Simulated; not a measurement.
# G0W0 on several functionals: GeSe (Pnma), part 2 of 2

How much of the starting functional survives in the G0W0 gap of GeSe (Pnma)?

G0W0 on several functionals, plane waves, PAW. Known limits of the many-body steps: not at the basis limit; no spin-orbit coupling; coarse k mesh.

So far. Step 2 (G0W0 on PBEsol): The gap on the mesh goes from 0.68 eV to 1.16 eV, a correction of +0.48 eV. Between the two edge states, bare exchange in place of the xc potential would open the gap by 4.86 eV, and correlation takes back 4.38 eV.

The database entry behind the starting cell differs from later determinations by our own check (about 0.3 % short), so it need not match the best structure at ambient conditions.

In doubt: masses and optical values from hybrid runs of this build are listed as unsure (step 4), which bears on the screening that GW takes from such a start.

### Step 3. G0W0 on PBE

One-shot GW remembers its start. Another functional's orbitals and levels show by how much.

This step: G0W0 on PBE, plane waves, PAW.

File input.yaml:

```yaml
crystal:
  lattice:
    - [10.79, 0.0, 0.0]
    - [0.0, 3.82, 0.0]
    - [0.0, 0.0, 4.38]
  atoms:
    - { symbol: Ge, position: [0.121, 0.75, 0.894] }
    - { symbol: Ge, position: [0.621, 0.75, 0.606] }
    - { symbol: Ge, position: [0.379, 0.25, 0.394] }
    - { symbol: Ge, position: [0.879, 0.25, 0.106] }
    - { symbol: Se, position: [0.852, 0.75, 0.497] }
    - { symbol: Se, position: [0.352, 0.75, 0.003] }
    - { symbol: Se, position: [0.648, 0.25, 0.997] }
    - { symbol: Se, position: [0.148, 0.25, 0.503] }
kpoints:
  mp_grid: { grid: [2, 4, 4] }
hamiltonian:
  xc: pbe
scf:
  occupations: { method: fixed }
gw:
  n_empty_bands: 1159
  ecut_chi: 200.0
  qp_bands: [v2, c2]
  qp_kpoints: band_edges
  screening: { model: contour_deformation }
```

On the command line:

```sh
> dft run input.yaml --threads 3 --pin off --max-ram 64512MiB --backend cuda --events-out ev --progress --plain --runs-dir out --devices 1 --max-vram 24GiB  # rebuilt from the run's record
```

Numbers of over 12 decimals in the logs are rounded to 6 here.

Log:

```text
GPUs: using 1 of 1 available (devices: 1).
[...]
GPU FFT provider: cuFFT
GPU libraries: cuBLAS 13.8.1, cuFFT 12.4.0, cuSOLVER 12.3.2
Crystal: 8 atoms, lattice volume = 180.534 Å³
Basis set: ecut = 420 eV, 3547 PW (Γ)
Bands: 72, of which v1, the nominal top of the filled ones, is band 60 counted from 1 (59 counted from 0)
Symmetry: 8 space group operations
[...]
k-points: 18 of 32
[...]
GPU buffer pool allocated for 60750 grid points (all kernels)
[...]
SCF iter   1: F=—  HF=-39057.960856 eV  |F-HF|=—  |Δ(HF+E_count)|=         —  Δρ=1.20e-3  dr2=2.92e-3  ethr=1.77e-3  ⟨swp⟩=4.7  Hψ=3907  notcnv=0  defer=169
[...]
SCF iter   6: F=-39057.959961 eV  HF=-39057.959961 eV  |F-HF|=2.80e-8  |Δ(HF+E_count)|=   6.91e-7  Δρ=8.03e-6  dr2=8.71e-8  ethr=8.33e-11  ⟨swp⟩=8.4  Hψ=4827  notcnv=0
SCF 1 converged in 6 iterations: F = -39057.959961 eV  dr2 = 8.71e-8
[...]
NSCF: frozen V_eff on 18 k-points
[...]
G₀W₀ screening: q 1/18
[... further progress lines ...]
SCF converged after 6 iterations
Free energy (F): -39057.959961 eV
[...]
Internal energy: -39057.959961 eV  (E = F + TS)
E sigma→0 (E₀):  -39057.959961 eV
Fermi energy:    8.793721 eV
[...]
--- Band table (eV; the first three rows and the last of 18) ---
  k-point 0: bands = [... 56 lower, 7.5557, 7.7794, 8.0614, 8.7937, 9.5286, 11.5444, 11.6368, 11.6587, ... 8 higher]
  k-point 1: bands = [... 56 lower, 7.5078, 7.8733, 8.5459, 8.6624, 9.9320, 10.4118, 10.9888, 11.2972, ... 8 higher]
  k-point 2: bands = [... 56 lower, 7.8805, 7.8805, 8.4950, 8.4950, 10.2372, 10.2372, 10.9857, 10.9857, ... 8 higher]
  k-point 17: bands = [... 56 lower, 7.3853, 7.3853, 7.3853, 7.3853, 11.4481, 11.4481, 11.4481, 11.4481, ... 8 higher]
[...]
0    59      8.0614   -16.3148     1.3309   -14.3697  0.7442     7.4382     7.4473  root
     0    60      8.7937   -16.4935     0.8322   -15.0888  0.7540     8.2156     8.2213  root
     0    61      9.5286    -8.6635    -3.5759   -12.1042  0.7722     9.3936     9.3933  root
     0    62     11.5444    -7.9055    -4.1439   -11.9070  0.7630    11.4024    11.4020  root
     1    59      8.5459   -16.6621     0.9051   -15.1857  0.7527     7.9686     7.9745  root
     1    60      8.6624   -16.4026     0.7123   -15.1380  0.7538     8.1049     8.1100  root
     1    61      9.9320    -8.7047    -3.7182   -12.3092  0.7703     9.8184     9.8182  root
     1    62     10.4118    -9.4416    -3.8054   -13.1510  0.7701    10.3159    10.3158  root
[...]
15    59      7.2763   -15.5597     1.2035   -13.7629  0.7418     6.6737     6.6830  root
    15    60      7.2763   -15.5597     1.2035   -13.7629  0.7418     6.6737     6.6830  root
    15    61     10.3731    -9.3487    -3.7696   -12.9991  0.7678    10.2541    10.2538  root
    15    62     10.3731    -9.3487    -3.7696   -12.9991  0.7678    10.2541    10.2538  root
```

The job ended after 63 s (1 × NVIDIA H100 80GB HBM3 (shared by 3 runs) with 3 threads of AMD EPYC 7R13 (Zen 3), shared host; peak memory 6.5 GiB).

This step gave:

```yaml
bands_summed: 1219
rpa_eps_infinity_on_this_mesh_eigenvalues: 13.16, 14.09, 21.59
plane_waves_in_the_screening_matrix: 1167
q_points_in_the_mesh: 32
g0w0_gap_on_the_mesh: 1.172 eV
k_of_the_valence_top: 0, 0, 0
k_of_the_conduction_bottom: 0, 0, 0
starting_gap_on_the_mesh: 0.7349 eV
z_at_the_valence_top: 0.7540
z_at_the_conduction_bottom: 0.7722
least_direct_g0w0_gap_on_the_computed_points: 1.172 eV
```

Against the run with 2×4×4 mesh, 1159 empty bands, screening to 200 eV on PBEsol, the gap moves by +0.012 eV, while the start moved by +0.05 eV.

### Step 4. G0W0 on HSE06

This step: G0W0 on HSE06, plane waves, PAW.

input.yaml, as its differences from that of step 3:

```diff
@@ -17,3 +17,3 @@
 hamiltonian:
-  xc: pbe
+  xc: hse06
 scf:
```

Log:

```text
GPUs: using 1 of 1 available (devices: 1).
[...]
davidson cushion auto → on  (no smearing: the cushion is to keep the highest requested band from converging to the state above it; pin scf.eigensolver.cushion to override)
[...]
GPU FFT provider: cuFFT
GPU libraries: cuBLAS 13.8.1, cuFFT 12.4.0, cuSOLVER 12.3.2
Crystal: 8 atoms, lattice volume = 180.534 Å³
Basis set: ecut = 420 eV, 3547 PW (Γ)
[...]
1    61     10.1461    -8.3999    -3.6859   -11.8864  0.7938     9.9472     9.9468  root
     1    62     10.6622    -9.1153    -3.8160   -12.7328  0.7935    10.4642    10.4637  root
[...]
15    59      6.8213   -15.5296     1.1096   -14.1229  0.7693     6.5230     6.5243  root
    15    60      6.8213   -15.5296     1.1096   -14.1229  0.7693     6.5230     6.5243  root
    15    61     10.5956    -8.9540    -3.7388   -12.4853  0.7915    10.3886    10.3881  root
    15    62     10.5956    -8.9540    -3.7388   -12.4853  0.7915    10.3886    10.3881  root
[key lines of the parts left out:]
Free energy (F): -39066.972655 eV
Fermi energy:    8.459093 eV
```

It took 5.3 min on 1 × NVIDIA H100 80GB HBM3 (shared by 3 runs) with 3 threads; peak memory 6.6 GiB.

Numbers from this step:

* bands summed: 1219
* RPA ε∞ on this mesh (eigenvalues): 10.47, 11.06, 14.14
* plane waves in the screening matrix: 1167
* G0W0 gap on the mesh: 1.373 eV
* k of the valence top: 0, 0, 0
* k of the conduction bottom: 0, 0, 0
* starting gap on the mesh: 1.244 eV
* least direct G0W0 gap on the computed points: 1.373 eV

Against the run with 2×4×4 mesh, 1159 empty bands, screening to 200 eV on PBE, the gap moves by +0.20 eV, while the start moved by +0.51 eV.

### Step 5. The starts together

All on the 2×4×4 mesh with 1159 empty bands and screening to 200 eV. Times are wall times on 1 × NVIDIA H100 80GB HBM3 (shared by 3 runs) with 3 threads of AMD EPYC 7R13 (Zen 3), shared host, good to a factor of about two.

| start | starting gap (eV) | shift (eV) | G0W0 gap (eV) | RPA ε∞ (harmonic mean) | Z (valence, conduction) | time |
| --- | --- | --- | --- | --- | --- | --- |
| PBEsol | 0.68 | +0.48 | 1.16 | 16.18 | 0.75, 0.77 | 1.8 min |
| PBE | 0.73 | +0.44 | 1.17 | 15.52 | 0.75, 0.77 | 63 s |
| HSE06 | 1.24 | +0.13 | 1.37 | 11.69 | 0.78, 0.80 | 5.3 min |

The parts of the quasiparticle energy at the two band edges (eV; QP = start + Σx + Σc − Vxc):

| run | edge | start | Σx | Σc | Vxc | Z | QP |
| --- | --- | --- | --- | --- | --- | --- | --- |
| PBEsol | valence top | 8.66 | -16.42 | 0.78 | -15.15 | 0.75 | 8.17 |
| PBEsol | conduction bottom | 9.34 | -8.68 | -3.60 | -12.26 | 0.77 | 9.33 |
| PBE | valence top | 8.79 | -16.49 | 0.83 | -15.09 | 0.75 | 8.22 |
| PBE | conduction bottom | 9.53 | -8.66 | -3.58 | -12.10 | 0.77 | 9.39 |
| HSE06 | valence top | 8.46 | -16.52 | 0.80 | -15.40 | 0.78 | 8.13 |
| HSE06 | conduction bottom | 9.70 | -8.38 | -3.56 | -11.75 | 0.80 | 9.51 |

For a hybrid start, Vxc holds its share of exact exchange.

### Step 6. Outcome

* G0W0@PBEsol: 1.16 eV (start 0.68 eV)
* G0W0@PBE: 1.17 eV (start 0.73 eV)
* G0W0@HSE06: 1.37 eV (start 1.24 eV)
* known limits: not at the basis limit; no spin-orbit coupling; coarse k mesh

The starting gaps span 0.56 eV and the G0W0 gaps 0.21 eV. Between PBEsol and HSE06, 0.21 eV of the 0.56 eV survives, 38 %. HSE06 screens less than PBEsol (ε∞ 11.69 against 16.18). Of the 0.21 eV by which its G0W0 gap is higher, the correlation part gives +0.02 eV, and exchange with the one-particle terms, which follow the orbitals, +0.20 eV. The smallest correction, +0.13 eV, is on HSE06, the start nearest to reproducing itself. Bands and cutoff are finite, so the gap is not at the basis limit. The miss can reach some tenths of an eV and take either sign; the mesh is an error of its own. The 2×4×4 mesh is coarse for this cell (its supercell is 15 Å along the shortest edge). The RPA ε∞ on it, from the PBEsol start, is 13.57, 14.55 and 23.25; such meshes misread the long-range screening, most where the gap is narrow. The many-body steps are scalar-relativistic: spin-orbit coupling is not in them.

[Paths, hosts, dates, memory and timing lines, banners, echoed tables and standing remarks are left out of the program output.]

[Logs are printed without paths, hosts, clocks, repeated set-up lines and the standing remarks that a program may print on its own settings, such as how far it seeks lower states.]

[Runs of the session that timed out or met a known fault of the program may be left out.]

[Cells called generated may have been cut or substituted from an entry of the Crystallography Open Database or the Materials Project.]

[Hosts, paths, dates, database ids (printed as entryN), source tags and the programs' standing remarks are cut or masked in the printed files.]
